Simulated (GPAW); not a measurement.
## NaF (Villiaumite): changed settings of a GW run in GPAW

Aim: change inputs of a GW run on NaF (Villiaumite) and see what moves.

Program: GPAW 26.7.0. Level of theory: PBE and many-body steps on it, plane waves. Results are calculated unless marked as measured.

The database entry behind the starting cell differs from later determinations by our own check (0.1 to 0.3 % short, probably kX units), so it need not match the best structure at ambient conditions.

### Step 1. Set-up

Symmetry: Fm-3m, No. 225, cubic system. The conventional cell has a = 4.620 Å, b = 4.620 Å, c = 4.620 Å, α = 90.00°, β = 90.00°, γ = 90.00°. Nearest to Na lie 6 F at 2.31 Å. Nearest to F lie 6 Na at 2.31 Å. Farther neighbours and most contacts between anions are not listed.

Coordinates:

```cif
data_structure
_symmetry_space_group_name_H-M 'Fm-3m'
_symmetry_Int_Tables_number 225
_cell_length_a 4.6200
_cell_length_b 4.6200
_cell_length_c 4.6200
_cell_angle_alpha 90.000
_cell_angle_beta 90.000
_cell_angle_gamma 90.000
_cell_volume 98.61
loop_
_atom_site_label
_atom_site_type_symbol
_atom_site_symmetry_multiplicity
_atom_site_Wyckoff_symbol
_atom_site_fract_x
_atom_site_fract_y
_atom_site_fract_z
_atom_site_occupancy
Na1 Na 4 a 0.00000 0.00000 0.00000 1
F1 F 4 b 0.50000 0.00000 0.00000 1
```

The cell and positions come from the Crystallography Open Database and are kept as given unless a step says otherwise.

### Step 2. Base

This step: GPAW 26.7.0; G0W0 on PBE, plane waves, PAW.

Now the one-shot GW correction: screening in the RPA, then the self-energy of the levels asked for.

Contents of run.py:

```python
import json
import numpy as np
from gpaw.mpi import world
from gpaw.response.g0w0 import G0W0

gw = G0W0('full.gpw',
    filename='gw',
    kpts=[0],
    bands=(5, 9),
    ecut=175,
    nbands=129,
    integrate_gamma='WS',
    ppa=True)
gw.calculate()
res = {mode: {k: v for k, v in r.items() if k != 'sigma_eskwn'}
       for mode, r in gw.all_results.items()}

if world.rank == 0:
    with open('result.json', 'w') as f:
        json.dump(res, f, default=lambda x: x.tolist())
```

Launch:

```console
$ mpirun -n 4 gpaw python run.py
```

Numbers of over 12 decimals in the logs are rounded to 6 here.

What it wrote:

```text
Using integrator: PointIntegrator
FrequencyGridDescriptor(from 0.000+0.000j to 0.000+27.211j eV, 2 points)
Nonperiodic BCs:  [False False False]
Using integrator: PointIntegrator
FrequencyGridDescriptor(from 0.000+0.000j to 0.000+27.211j eV, 2 points)
Nonperiodic BCs:  [False False False]
  ___  _ _ _
 |   || | | |
 | | || | | |
 |__ ||_____|
 |___|

BZ k-points: Symmetries present (total): 48

  [... matrices ...]
216 k-points: 6 x 6 x 6 Monkhorst-Pack grid + [1/12,1/12,1/12]
16 k-points in the irreducible part of the Brillouin zone
       k-points in crystal coordinates                weights
   0:     0.00000000    0.00000000    0.00000000          1/216
   1:     0.16666667    0.16666667    0.00000000          6/216
   2:     0.16666667    0.16666667    0.16666667          8/216
   3:     0.33333333    0.16666667    0.16666667         12/216
   4:     0.33333333    0.33333333   -0.33333333         12/216
   5:     0.33333333    0.33333333    0.00000000          6/216
   6:     0.33333333    0.33333333    0.16666667         24/216
   7:     0.33333333    0.33333333    0.33333333          8/216
   8:     0.50000000    0.33333333   -0.33333333         24/216
   9:     0.50000000    0.33333333   -0.16666667         12/216
          ...
  15:     0.50000000    0.50000000    0.50000000          4/216

Distributing spins, k-points and bands (1 x 1 x 4) over 4 processes
Number of blocks: 1

Quasi particle states:
k-points (IBZ indices): [0]
Band range: (5, 9)
  [... matrices ...]
Computational parameters:
Plane wave cut-off: 175 eV
Number of bands: 129
Coulomb cutoff: None
Broadening: 0.1 eV

fxc modes: GW
Kernel: RPA
Using Godby-Needs plasmon-pole approximation:
  Fitting energy: i*E0, E0 = 1.000 Hartree
Summing all q:

Calculating screened Coulomb potential
No Coulomb truncation
FrequencyGridDescriptor(from 0.000+0.000j to 0.000+27.211j eV, 2 points)
Removing empty qpoint cache files...

Calculating chi0 body with:
    Ground state adapter containing:
    Number of spins: 1
    Number of kpoints: 216
    Number of irreducible kpoints: 16
    Number of completely occupied states: 7
    Number of partially occupied states: 7
    Occupied states memory: 0.8544921875 M / cpu

    Linear response parametrization:
    q_c: [1.3877787807814457e-17, 1.3877787807814457e-17, 1.3877787807814457e-17]
    Number of frequency points: 2
    Planewave cutoff: 175.0
    Number of bands: 129
    Number of planewaves: 137
    Broadening (eta): 1e-06
    comm.size: 4
    kncomm.size: 4
    blockcomm.size: 1

    Memory estimate of potentially large arrays:
        chi0_wGG: 0.572784 M / cpu
Integrating chi0 body.

Symmetries of q_c:
    Direct symmetries (Uq -> q): 48
    Indirect symmetries (TUq -> q): 0
In total 48 allowed symmetries.

  [... matrices ...]
16 groups of equivalent kpoints. 92.592593% reduction.

Integral kind: response function
Integrating chi0 head and wings.

Symmetries of q_c:
    Direct symmetries (Uq -> q): 48
    Indirect symmetries (TUq -> q): 0
In total 48 allowed symmetries.

  [... matrices ...]
16 groups of equivalent kpoints. 92.592593% reduction.

Integral kind: response function wings

Calculating chi0 body with:
    Ground state adapter containing:
    Number of spins: 1
    Number of kpoints: 216
    Number of irreducible kpoints: 16
    Number of completely occupied states: 7
    Number of partially occupied states: 7
[... the further q-points ...]

Results:
f:      Occupation numbers
eps:     KS-eigenvalues [eV]
vxc:     KS vxc [eV]
exx:     Exact exchange [eV]
sigma:   Self-energies [eV]
dsigma:  Self-energy derivatives
Z:       Renormalization factors
qp:      QP-energies [eV]

k-point 0 (0): (0.000, 0.000, 0.000)                GW
band       f     eps     vxc     exx   sigma  dsigma       Z      qp
                                                                   GW
   5   1.000  -1.693 -23.643 -31.320   4.379  -0.226   0.816  -4.384
   6   1.000  -1.693 -23.643 -31.320   4.379  -0.226   0.816  -4.384
   7   0.000   4.685 -10.175  -5.932  -2.611  -0.106   0.904   6.160
   8   0.000  17.389  -7.141  -2.148  -3.129  -0.119   0.893  19.054
```

It took 57 s on 4 MPI ranks of Arm Neoverse V1, shared host; peak memory 1.1 GiB.

This step gave:

- G0W0 gap on the points computed: 10.54 eV
- least direct G0W0 gap on the computed points: 10.54 eV
- Z at the valence top: 0.8158
- Z at the conduction bottom: 0.9039
- starting gap on the mesh: 6.378 eV
- k of the valence top: 0, 0, 0
- k of the conduction bottom: 0, 0, 0

The gap on the mesh goes from 6.38 eV to 10.54 eV, a correction of +4.17 eV.

### Step 3. Treatment of q = 0

run.py: that of step 2 with these lines changed.

```diff
@@ -11,3 +11,3 @@
     nbands=129,
-    integrate_gamma='WS',
+    integrate_gamma='reciprocal',
     ppa=True)
```

Launch:

```console
$ mpirun -n 4 gpaw python run.py
```

What it wrote:

```text
Using integrator: PointIntegrator
FrequencyGridDescriptor(from 0.000+0.000j to 0.000+27.211j eV, 2 points)
Nonperiodic BCs:  [False False False]
Using integrator: PointIntegrator
FrequencyGridDescriptor(from 0.000+0.000j to 0.000+27.211j eV, 2 points)
Nonperiodic BCs:  [False False False]
  ___  _ _ _
 |   || | | |
 | | || | | |
 |__ ||_____|
 |___|

BZ k-points: Symmetries present (total): 48

  [... matrices ...]
216 k-points: 6 x 6 x 6 Monkhorst-Pack grid + [1/12,1/12,1/12]
16 k-points in the irreducible part of the Brillouin zone
       k-points in crystal coordinates                weights
   0:     0.00000000    0.00000000    0.00000000          1/216
   1:     0.16666667    0.16666667    0.00000000          6/216
   2:     0.16666667    0.16666667    0.16666667          8/216
[...]
9:     0.50000000    0.33333333   -0.16666667         12/216
          ...
  15:     0.50000000    0.50000000    0.50000000          4/216

Distributing spins, k-points and bands (1 x 1 x 4) over 4 processes
Number of blocks: 1

Quasi particle states:
k-points (IBZ indices): [0]
Band range: (5, 9)
  [... matrices ...]
Computational parameters:
Plane wave cut-off: 175 eV
Number of bands: 129
Coulomb cutoff: None
Broadening: 0.1 eV

fxc modes: GW
Kernel: RPA
Using Godby-Needs plasmon-pole approximation:
  Fitting energy: i*E0, E0 = 1.000 Hartree
Summing all q:

Calculating screened Coulomb potential
No Coulomb truncation
FrequencyGridDescriptor(from 0.000+0.000j to 0.000+27.211j eV, 2 points)
Removing empty qpoint cache files...

Calculating chi0 body with:
    Ground state adapter containing:
    Number of spins: 1
    Number of kpoints: 216
    Number of irreducible kpoints: 16
    Number of completely occupied states: 7
    Number of partially occupied states: 7
    Occupied states memory: 0.8544921875 M / cpu

    Linear response parametrization:
    q_c: [1.3877787807814457e-17, 1.3877787807814457e-17, 1.3877787807814457e-17]
    Number of frequency points: 2
    Planewave cutoff: 175.0
    Number of bands: 129
    Number of planewaves: 137
    Broadening (eta): 1e-06
    comm.size: 4
    kncomm.size: 4
    blockcomm.size: 1

    Memory estimate of potentially large arrays:
        chi0_wGG: 0.572784 M / cpu
Integrating chi0 body.

Symmetries of q_c:
    Direct symmetries (Uq -> q): 48
    Indirect symmetries (TUq -> q): 0
In total 48 allowed symmetries.

  [... matrices ...]
16 groups of equivalent kpoints. 92.592593% reduction.

Integral kind: response function
Integrating chi0 head and wings.

Symmetries of q_c:
    Direct symmetries (Uq -> q): 48
    Indirect symmetries (TUq -> q): 0
In total 48 allowed symmetries.

  [... matrices ...]
16 groups of equivalent kpoints. 92.592593% reduction.

Integral kind: response function wings

Calculating chi0 body with:
    Ground state adapter containing:
    Number of spins: 1
    Number of kpoints: 216
    Number of irreducible kpoints: 16
    Number of completely occupied states: 7
    Number of partially occupied states: 7
[... the further q-points ...]

Results:
f:      Occupation numbers
eps:     KS-eigenvalues [eV]
vxc:     KS vxc [eV]
exx:     Exact exchange [eV]
sigma:   Self-energies [eV]
dsigma:  Self-energy derivatives
Z:       Renormalization factors
qp:      QP-energies [eV]

k-point 0 (0): (0.000, 0.000, 0.000)                GW
band       f     eps     vxc     exx   sigma  dsigma       Z      qp
                                                                   GW
   5   1.000  -1.693 -23.643 -31.320   4.255  -0.221   0.819  -4.497
   6   1.000  -1.693 -23.643 -31.320   4.255  -0.221   0.819  -4.497
   7   0.000   4.685 -10.175  -5.932  -2.495  -0.102   0.908   6.272
   8   0.000  17.389  -7.141  -2.148  -3.003  -0.115   0.897  19.174
```

Run time: 57 s. Hardware: 4 MPI ranks; peak memory 0.99 GiB.

This step gave:

- G0W0 gap on the points computed: 10.77 eV
- least direct G0W0 gap on the computed points: 10.77 eV
- Z at the valence top: 0.8192
- Z at the conduction bottom: 0.9078
- starting gap on the mesh: 6.378 eV
- k of the valence top: 0, 0, 0
- k of the conduction bottom: 0, 0, 0

Against G0W0 in GPAW (6×6×6 mesh, 129 bands, screening to 175 eV, Godby-Needs plasmon pole), the gap moves by +0.224 eV.

### Step 4. Fewer bands

run.py: that of step 3 with these lines changed.

```diff
@@ -10,4 +10,4 @@
     ecut=175,
-    nbands=129,
-    integrate_gamma='reciprocal',
+    nbands=17,
+    integrate_gamma='WS',
     ppa=True)
```

Launch:

```console
$ mpirun -n 4 gpaw python run.py
```

What it wrote:

```text
Using integrator: PointIntegrator
FrequencyGridDescriptor(from 0.000+0.000j to 0.000+27.211j eV, 2 points)
Nonperiodic BCs:  [False False False]
Using integrator: PointIntegrator
FrequencyGridDescriptor(from 0.000+0.000j to 0.000+27.211j eV, 2 points)
Nonperiodic BCs:  [False False False]
  ___  _ _ _
 |   || | | |
 | | || | | |
 |__ ||_____|
 |___|

BZ k-points: Symmetries present (total): 48

  [... matrices ...]
216 k-points: 6 x 6 x 6 Monkhorst-Pack grid + [1/12,1/12,1/12]
16 k-points in the irreducible part of the Brillouin zone
       k-points in crystal coordinates                weights
   0:     0.00000000    0.00000000    0.00000000          1/216
   1:     0.16666667    0.16666667    0.00000000          6/216
   2:     0.16666667    0.16666667    0.16666667          8/216
[...]
9:     0.50000000    0.33333333   -0.16666667         12/216
          ...
  15:     0.50000000    0.50000000    0.50000000          4/216

Distributing spins, k-points and bands (1 x 1 x 4) over 4 processes
Number of blocks: 1

Quasi particle states:
k-points (IBZ indices): [0]
Band range: (5, 9)
  [... matrices ...]
Computational parameters:
Plane wave cut-off: 175 eV
Number of bands: 17
Coulomb cutoff: None
Broadening: 0.1 eV

fxc modes: GW
Kernel: RPA
Using Godby-Needs plasmon-pole approximation:
  Fitting energy: i*E0, E0 = 1.000 Hartree
Summing all q:

Calculating screened Coulomb potential
No Coulomb truncation
FrequencyGridDescriptor(from 0.000+0.000j to 0.000+27.211j eV, 2 points)
Removing empty qpoint cache files...

Calculating chi0 body with:
    Ground state adapter containing:
    Number of spins: 1
    Number of kpoints: 216
    Number of irreducible kpoints: 16
    Number of completely occupied states: 7
    Number of partially occupied states: 7
    Occupied states memory: 0.8544921875 M / cpu

    Linear response parametrization:
    q_c: [1.3877787807814457e-17, 1.3877787807814457e-17, 1.3877787807814457e-17]
    Number of frequency points: 2
    Planewave cutoff: 175.0
    Number of bands: 17
    Number of planewaves: 137
    Broadening (eta): 1e-06
    comm.size: 4
    kncomm.size: 4
    blockcomm.size: 1

    Memory estimate of potentially large arrays:
        chi0_wGG: 0.572784 M / cpu
Integrating chi0 body.

Symmetries of q_c:
    Direct symmetries (Uq -> q): 48
    Indirect symmetries (TUq -> q): 0
In total 48 allowed symmetries.

  [... matrices ...]
16 groups of equivalent kpoints. 92.592593% reduction.

Integral kind: response function
Integrating chi0 head and wings.

Symmetries of q_c:
    Direct symmetries (Uq -> q): 48
    Indirect symmetries (TUq -> q): 0
In total 48 allowed symmetries.

  [... matrices ...]
16 groups of equivalent kpoints. 92.592593% reduction.

Integral kind: response function wings

Calculating chi0 body with:
    Ground state adapter containing:
    Number of spins: 1
    Number of kpoints: 216
    Number of irreducible kpoints: 16
    Number of completely occupied states: 7
    Number of partially occupied states: 7
[... the further q-points ...]

Results:
f:      Occupation numbers
eps:     KS-eigenvalues [eV]
vxc:     KS vxc [eV]
exx:     Exact exchange [eV]
sigma:   Self-energies [eV]
dsigma:  Self-energy derivatives
Z:       Renormalization factors
qp:      QP-energies [eV]

k-point 0 (0): (0.000, 0.000, 0.000)                GW
band       f     eps     vxc     exx   sigma  dsigma       Z      qp
                                                                   GW
   5   1.000  -1.693 -23.643 -31.320   5.041  -0.230   0.813  -3.837
   6   1.000  -1.693 -23.643 -31.320   5.041  -0.230   0.813  -3.837
   7   0.000   4.685 -10.175  -5.932  -1.979  -0.104   0.906   6.735
   8   0.000  17.389  -7.141  -2.148  -2.239  -0.100   0.909  19.893
```

The job ended after 13 s (4 MPI ranks; peak memory 0.91 GiB).

Numbers from this step:

* G0W0 gap on the points computed: 10.57 eV
* least direct G0W0 gap on the computed points: 10.57 eV
* Z at the valence top: 0.8129
* Z at the conduction bottom: 0.9055
* starting gap on the mesh: 6.378 eV
* k of the valence top: 0, 0, 0
* k of the conduction bottom: 0, 0, 0

### Step 5. Fit frequency of the plasmon pole

run.py: that of step 4 with these lines changed.

```diff
@@ -10,5 +10,6 @@
     ecut=175,
-    nbands=17,
+    nbands=129,
     integrate_gamma='WS',
-    ppa=True)
+    ppa=True,
+    E0=50.0)
 gw.calculate()
```

Launch:

```console
$ mpirun -n 4 gpaw python run.py
```

What it wrote:

```text
Using integrator: PointIntegrator
FrequencyGridDescriptor(from 0.000+0.000j to 0.000+50.000j eV, 2 points)
Nonperiodic BCs:  [False False False]
Using integrator: PointIntegrator
FrequencyGridDescriptor(from 0.000+0.000j to 0.000+50.000j eV, 2 points)
Nonperiodic BCs:  [False False False]
  ___  _ _ _
 |   || | | |
 | | || | | |
 |__ ||_____|
 |___|

BZ k-points: Symmetries present (total): 48

  [... matrices ...]
216 k-points: 6 x 6 x 6 Monkhorst-Pack grid + [1/12,1/12,1/12]
16 k-points in the irreducible part of the Brillouin zone
[...]
Results:
f:      Occupation numbers
eps:     KS-eigenvalues [eV]
vxc:     KS vxc [eV]
exx:     Exact exchange [eV]
sigma:   Self-energies [eV]
dsigma:  Self-energy derivatives
Z:       Renormalization factors
qp:      QP-energies [eV]

k-point 0 (0): (0.000, 0.000, 0.000)                GW
band       f     eps     vxc     exx   sigma  dsigma       Z      qp
                                                                   GW
   5   1.000  -1.693 -23.643 -31.320   4.291  -0.219   0.820  -4.471
   6   1.000  -1.693 -23.643 -31.320   4.291  -0.219   0.820  -4.471
   7   0.000   4.685 -10.175  -5.932  -2.669  -0.095   0.913   6.122
   8   0.000  17.389  -7.141  -2.148  -3.168  -0.168   0.856  18.952
```

Wall time 58 s (4 MPI ranks); peak memory 0.98 GiB.

Numbers from this step:

```yaml
g0w0_gap_on_the_points_computed: 10.59 eV
least_direct_g0w0_gap_on_the_computed_points: 10.59 eV
starting_gap_on_the_mesh: 6.378 eV
k_of_the_valence_top: 0, 0, 0
k_of_the_conduction_bottom: 0, 0, 0
```

Against G0W0 in GPAW (6×6×6 mesh, 129 bands, screening to 175 eV, Godby-Needs plasmon pole), the gap moves by +0.049 eV.

(Continued in part 2 of 2.)

[Paths, hosts, dates, memory and timing lines, banners, echoed tables and standing remarks are left out of the program output.]

[Logs are printed without paths, hosts, clocks, repeated set-up lines and the standing remarks that a program may print on its own settings, such as how far it seeks lower states.]

[Runs of the session that timed out or met a known fault of the program may be left out.]

[Hosts, paths, dates, database ids (printed as entryN), source tags and the programs' standing remarks are cut or masked in the printed files.]
